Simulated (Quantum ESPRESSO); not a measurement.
## Magnetic state of CrCl3 from several starts

Wanted: the moments of CrCl3 and the energy of each order that was tried.

Program: Quantum ESPRESSO 7.5. Level of theory: PBEsol with U = 3.5 eV on Cr d (ortho-atomic projectors); plane waves with GBRV 1.5 PBEsol potentials, no spin-orbit coupling. Results are calculated unless marked as measured.

## Step 1: Starting point

The structure is trigonal, space group R-3 (No. 148). The conventional cell has a = 5.996 Å, b = 5.996 Å, c = 17.885 Å, α = 90.00°, β = 90.00°, γ = 120.00°. Nearest to Cr lie 6 Cl at 2.35 Å. Cl has 2 Cr at 2.35 Å nearest. Farther neighbours and most contacts between anions are not listed.

The cell comes from Materials Project 2023-11-01, a database of computed structures, and need not be the stable phase.

## Step 2: Start 1: ferro ++

The signs are those of the starting moments on the seeded atoms, the atoms that are given a moment.

The input, pw.in:

```
&CONTROL
  calculation = 'scf'
  prefix = 'pwscf'
  outdir = './tmp'
  pseudo_dir = './pseudo'
  disk_io = 'nowf'
/
&SYSTEM
  ibrav = 0
  celldm(1) = 8
  nat = 8
  ntyp = 2
  ecutwfc = 40
  ecutrho = 280
  nbnd = 50
  occupations = 'smearing'
  smearing = 'fd'
  degauss = 0.00367493
  nspin = 2
  starting_magnetization(1) = 0.2143
  starting_magnetization(2) = 0
/
&ELECTRONS
  conv_thr = 1.6d-08
  electron_maxstep = 150
  mixing_beta = 0.3
/
ATOMIC_SPECIES
Cr     51.9961 cr_pbesol_v1.5.uspp.F.UPF
Cl     35.4500 cl_pbesol_v1.4.uspp.F.UPF
CELL_PARAMETERS alat
   0.7081878643461    0.4088724541223    1.4082561263661
  -0.7081878643461    0.4088724541223    1.4082561263661
   0.0000000000000   -0.8177449082446    1.4082561263661
ATOMIC_POSITIONS crystal
Cr      0.3334694100    0.3334694100    0.3334694100
Cr      0.6665305900    0.6665305900    0.6665305900
Cl      0.7189922000    0.0743753200    0.4306540800
Cl      0.9256246800    0.5693459200    0.2810078000
Cl      0.0743753200    0.4306540800    0.7189922000
Cl      0.5693459200    0.2810078000    0.9256246800
Cl      0.2810078000    0.9256246800    0.5693459200
Cl      0.4306540800    0.7189922000    0.0743753200
K_POINTS automatic
4 4 4 0 0 0
HUBBARD {ortho-atomic}
U Cr-3d 3.5000
```

Run with:

```
$ OMP_NUM_THREADS=1 mpirun -n 4 pw.x -nk 4 -in pw.in > pw.out
```

What it wrote:

```text
Program PWSCF v.7.5 starts

     Message from routine setup:
     using ibrav=0 with symmetry is DISCOURAGED, use correct ibrav instead

     K-points division:     npool     =       4
     Subspace diagonalization in iterative solution of the eigenvalue problem:

     G-vector sticks info
     --------------------
     sticks:   dense  smooth     PW     G-vecs:    dense   smooth      PW
     Sum        2957    1693    497                99037    42879    6757

     Using Slab Decomposition

     bravais-lattice index     =            0
     lattice parameter (alat)  =       8.0000  a.u.
     unit-cell volume          =    1252.6773 (a.u.)^3
     number of atoms/cell      =            8
     number of atomic types    =            2
     number of electrons       =        70.00
     number of Kohn-Sham states=           50
     kinetic-energy cutoff     =      40.0000  Ry
     charge density cutoff     =     280.0000  Ry
     scf convergence threshold =      1.6E-08
     mixing beta               =       0.3000
     number of iterations used =            8  plain     mixing
     Exchange-correlation= SLA  PW   PSX  PSC
                           (   1   4  10   8   0   0   0)
     Hubbard projectors: ortho-atomic
     Hubbard parameters of DFT+U (Dudarev formulation) in eV:
     U(Cr-3d) =  3.5000

     Internal variables: lda_plus_u =T, lda_plus_u_kind = 0

     Internal variables: orbital_resolved =F, hub_pot_fix =F, apply_U = F

     celldm(1)=   8.000000  celldm(2)=   0.000000  celldm(3)=   0.000000
     celldm(4)=   0.000000  celldm(5)=   0.000000  celldm(6)=   0.000000

     crystal axes: (cart. coord. in units of alat)
               a(1) = (   0.708188   0.408872   1.408256 )
               a(2) = (  -0.708188   0.408872   1.408256 )
               a(3) = (   0.000000  -0.817745   1.408256 )

     reciprocal axes: (cart. coord. in units 2 pi/alat)
               b(1) = (  0.706027  0.407625  0.236699 )
               b(2) = ( -0.706027  0.407625  0.236699 )
               b(3) = ( -0.000000 -0.815250  0.236699 )

     PseudoPot. # 1 for Cr read from file:
     cr_pbesol_v1.5.uspp.F.UPF
     Pseudo is Ultrasoft + core correction, Zval = 14.0
     Generated by new atomic code, or converted to UPF format
     Using radial grid of  857 points,  6 beta functions with:
                l(1) =   0
                l(2) =   0
                l(3) =   1
                l(4) =   1
                l(5) =   2
                l(6) =   2
     Q(r) pseudized with  8 coefficients,  rinner =    0.950   0.950   0.950
                                                       0.950   0.950

     PseudoPot. # 2 for Cl read from file:
     cl_pbesol_v1.4.uspp.F.UPF
     Pseudo is Ultrasoft + core correction, Zval =  7.0
     Generated by new atomic code, or converted to UPF format
     Using radial grid of  909 points,  6 beta functions with:
                l(1) =   0
                l(2) =   0
                l(3) =   1
                l(4) =   1
                l(5) =   2
                l(6) =   2
     Q(r) pseudized with  8 coefficients,  rinner =    1.300   1.300   1.300
                                                       1.300   1.300

     atomic species   valence    mass     pseudopotential
     Cr               14.00    51.99610     Cr( 1.00)
     Cl                7.00    35.45000     Cl( 1.00)

     Starting magnetic structure
     atomic species   magnetization
     Cr              0.214
     Cl              0.000

      6 Sym. Ops., with inversion, found

   Cartesian axes

     site n.     atom                  positions (alat units)
         1        Cr     tau(   1) = (  -0.0000000   0.0000000   1.4088310  )
         2        Cr     tau(   2) = (  -0.0000000   0.0000000   2.8159374  )
         3        Cl     tau(   3) = (   0.4565099  -0.0277791   1.7237359  )
         4        Cl     tau(   4) = (   0.2523123   0.3814596   2.5010325  )
         5        Cl     tau(   5) = (  -0.2523123  -0.3814596   1.7237359  )
         6        Cl     tau(   6) = (   0.2041976  -0.4092387   2.5010325  )
         7        Cl     tau(   7) = (  -0.4565099   0.0277791   2.5010325  )
         8        Cl     tau(   8) = (  -0.2041976   0.4092387   1.7237359  )

     number of k points=    14  Fermi-Dirac smearing, width (Ry)=  0.0037
                       cart. coord. in units 2pi/alat
        k(    1) = (   0.0000000   0.0000000   0.0000000), wk =   0.0156250
        k(    2) = (  -0.0000000  -0.2038125   0.0591748), wk =   0.0937500
        k(    3) = (   0.0000000   0.4076251  -0.1183497), wk =   0.0468750
        k(    4) = (  -0.1765068  -0.1019063   0.1183497), wk =   0.0937500
        k(    5) = (  -0.1765068   0.5095313  -0.0591748), wk =   0.0937500
        [... 9 further k-points ...]

     Dense  grid:    99037 G-vectors     FFT dimensions: (  72,  72,  72)

     Smooth grid:    42879 G-vectors     FFT dimensions: (  54,  54,  54)

     Check: negative core charge=   -0.000003
     Generating pointlists ...
     new r_m :   0.2291 (alat units)  1.8324 (a.u.) for type    1
     new r_m :   0.2291 (alat units)  1.8324 (a.u.) for type    2

     Initial potential from superposition of free atoms

     starting charge      67.9999, renormalised to      70.0000

     negative rho (up, down):  4.801E-02 4.797E-02

     STARTING HUBBARD OCCUPATIONS:

     =================== HUBBARD OCCUPATIONS ===================
     ------------------------ ATOM    1 ------------------------
     Tr[ns(  1)] (up, down, total) =   3.40000  0.00000  3.40000
     Atomic magnetic moment for atom   1 =   3.40000
     [... lines left out ...]
     ------------------------ ATOM    2 ------------------------
     Tr[ns(  2)] (up, down, total) =   3.40000  0.00000  3.40000
     Atomic magnetic moment for atom   2 =   3.40000
     [... lines left out ...]
     Number of occupied Hubbard levels =    6.8000

     Atomic wfc used for Hubbard projectors are orthogonalized

     Starting wfcs are   44 randomized atomic wfcs +    6 random wfcs

     Self-consistent Calculation

     iteration #  1     ecut=    40.00 Ry     beta= 0.30
     Davidson diagonalization with overlap
     ethr =  1.00E-02,  avg # of iterations =  5.9

     =================== HUBBARD OCCUPATIONS ===================
     ------------------------ ATOM    1 ------------------------
     Tr[ns(  1)] (up, down, total) =   3.70463  0.42725  4.13188
     Atomic magnetic moment for atom   1 =   3.27737
     [... lines left out ...]
     ------------------------ ATOM    2 ------------------------
     Tr[ns(  2)] (up, down, total) =   3.70463  0.42725  4.13188
     Atomic magnetic moment for atom   2 =   3.27737
     [... lines left out ...]
     Number of occupied Hubbard levels =    8.2638

     Threshold (ethr) on eigenvalues was too large:
     Diagonalizing with lowered threshold

     Davidson diagonalization with overlap
     ethr =  5.01E-04,  avg # of iterations =  2.2

     negative rho (up, down):  4.655E-02 4.769E-02

     total energy              =    -550.32238354 Ry
     estimated scf accuracy    <       0.41012569 Ry

     total magnetization       =     6.00 Bohr mag/cell
     absolute magnetization    =     7.16 Bohr mag/cell

     iteration #  2     ecut=    40.00 Ry     beta= 0.30
     Davidson diagonalization with overlap
     ethr =  5.86E-04,  avg # of iterations =  1.9

     negative rho (up, down):  4.506E-02 4.835E-02

     total energy              =    -550.36742992 Ry
     estimated scf accuracy    <       0.08685472 Ry

     total magnetization       =     6.00 Bohr mag/cell
     absolute magnetization    =     7.02 Bohr mag/cell

     iteration #  3     ecut=    40.00 Ry     beta= 0.30
     Davidson diagonalization with overlap
     ethr =  1.24E-04,  avg # of iterations =  7.7

     negative rho (up, down):  4.448E-02 4.963E-02

     total energy              =    -550.38699822 Ry
     estimated scf accuracy    <       0.02029416 Ry

     total magnetization       =     6.00 Bohr mag/cell
     absolute magnetization    =     7.05 Bohr mag/cell

     [... further iterations left out ...]

     iteration # 10     ecut=    40.00 Ry     beta= 0.30
     Davidson diagonalization with overlap
     ethr =  1.77E-09,  avg # of iterations =  4.5

     negative rho (up, down):  4.378E-02 5.357E-02

     total energy              =    -550.39469501 Ry
     estimated scf accuracy    <       0.00000113 Ry

     total magnetization       =     6.00 Bohr mag/cell
     absolute magnetization    =     7.10 Bohr mag/cell

     iteration # 11     ecut=    40.00 Ry     beta= 0.30
     Davidson diagonalization with overlap
     ethr =  1.62E-09,  avg # of iterations =  2.0

     negative rho (up, down):  4.378E-02 5.356E-02

     total energy              =    -550.39469601 Ry
     estimated scf accuracy    <       0.00000009 Ry

     total magnetization       =     6.00 Bohr mag/cell
     absolute magnetization    =     7.10 Bohr mag/cell

     iteration # 12     ecut=    40.00 Ry     beta= 0.30
     Davidson diagonalization with overlap
     ethr =  1.23E-10,  avg # of iterations =  2.1

     negative rho (up, down):  4.378E-02 5.356E-02

     total energy              =    -550.39469630 Ry
     estimated scf accuracy    <       0.00000003 Ry

     total magnetization       =     6.00 Bohr mag/cell
     absolute magnetization    =     7.10 Bohr mag/cell

     iteration # 13     ecut=    40.00 Ry     beta= 0.30
     Davidson diagonalization with overlap
     ethr =  3.67E-11,  avg # of iterations =  2.1

     negative rho (up, down):  4.378E-02 5.356E-02

     Magnetic moment per site  (integrated on atomic sphere of radius R)
     atom   1 (R=0.229)  charge= 11.6928  magn=  2.8403
     atom   2 (R=0.229)  charge= 11.6928  magn=  2.8403
     atom   3 (R=0.229)  charge=  5.1005  magn= -0.0619
     atom   4 (R=0.229)  charge=  5.1005  magn= -0.0619
     atom   5 (R=0.229)  charge=  5.1005  magn= -0.0619
     atom   6 (R=0.229)  charge=  5.1005  magn= -0.0619
     atom   7 (R=0.229)  charge=  5.1005  magn= -0.0619
     atom   8 (R=0.229)  charge=  5.1005  magn= -0.0619

     End of self-consistent calculation

     =================== HUBBARD OCCUPATIONS ===================
     ------------------------ ATOM    1 ------------------------
     Tr[ns(  1)] (up, down, total) =   3.73297  0.52741  4.26039
     Atomic magnetic moment for atom   1 =   3.20556
     [... lines left out ...]
     ------------------------ ATOM    2 ------------------------
     Tr[ns(  2)] (up, down, total) =   3.73297  0.52741  4.26039
     Atomic magnetic moment for atom   2 =   3.20556
     [... lines left out ...]
     Number of occupied Hubbard levels =    8.5208

     [... lines left out ...]
     the Fermi energy is     4.1398 ev

!    total energy              =    -550.39469658 Ry
     estimated scf accuracy    <          3.0E-09 Ry
     smearing contrib. (-TS)   =      -0.00000000 Ry
     internal energy E=F+TS    =    -550.39469658 Ry

     The total energy is F=E-TS. E is the sum of the following terms:
     one-electron contribution =    -380.44544750 Ry
     hartree contribution      =     209.99196503 Ry
     xc contribution           =    -100.62866794 Ry
     ewald contribution        =    -279.55707599 Ry
     Hubbard energy            =       0.24452982 Ry

     total magnetization       =     6.00 Bohr mag/cell
     absolute magnetization    =     7.10 Bohr mag/cell

     convergence has been achieved in  13 iterations

=------------------------------------------------------------------------------=
   JOB DONE.
=------------------------------------------------------------------------------=
```

Elapsed: 87 s, on 4 MPI ranks of Intel Xeon Platinum 8488C (Sapphire Rapids), shared host; peak memory 1 GiB; 5.7 min of CPU time.

Spin moment in the atom's sphere by atom:

| atom | spin moment in the atom's sphere (μB) |
| --- | --- |
| Cr1 | 2.84 |
| Cr2 | 2.84 |
| Cl3 | -0.06 |
| Cl4 | -0.06 |
| Cl5 | -0.06 |
| Cl6 | -0.06 |
| Cl7 | -0.06 |
| Cl8 | -0.06 |

Numbers from this step:

| Item | Value |
| --- | --- |
| smearing term TS | 4.08e-11 eV |
| magnetization | 6 μB |
| absolute magnetization | 7.098 μB |
| final state | ferromagnetic |

[end of part 1 of 2]

[Logs and program files are shortened in this print: banners, set-up blocks, solver, clock and traceback lines can be left out without a mark of their own.]

[Logs are printed without paths, hosts, clocks, repeated set-up lines and the standing remarks that a program may print on its own settings, such as how far it seeks lower states.]

[Hosts, paths, dates, database ids (printed as entryN), source tags and the programs' standing remarks are cut or masked in the printed files.]

[Where a cell is said to come from a database of computed structures, the database is the Materials Project.]
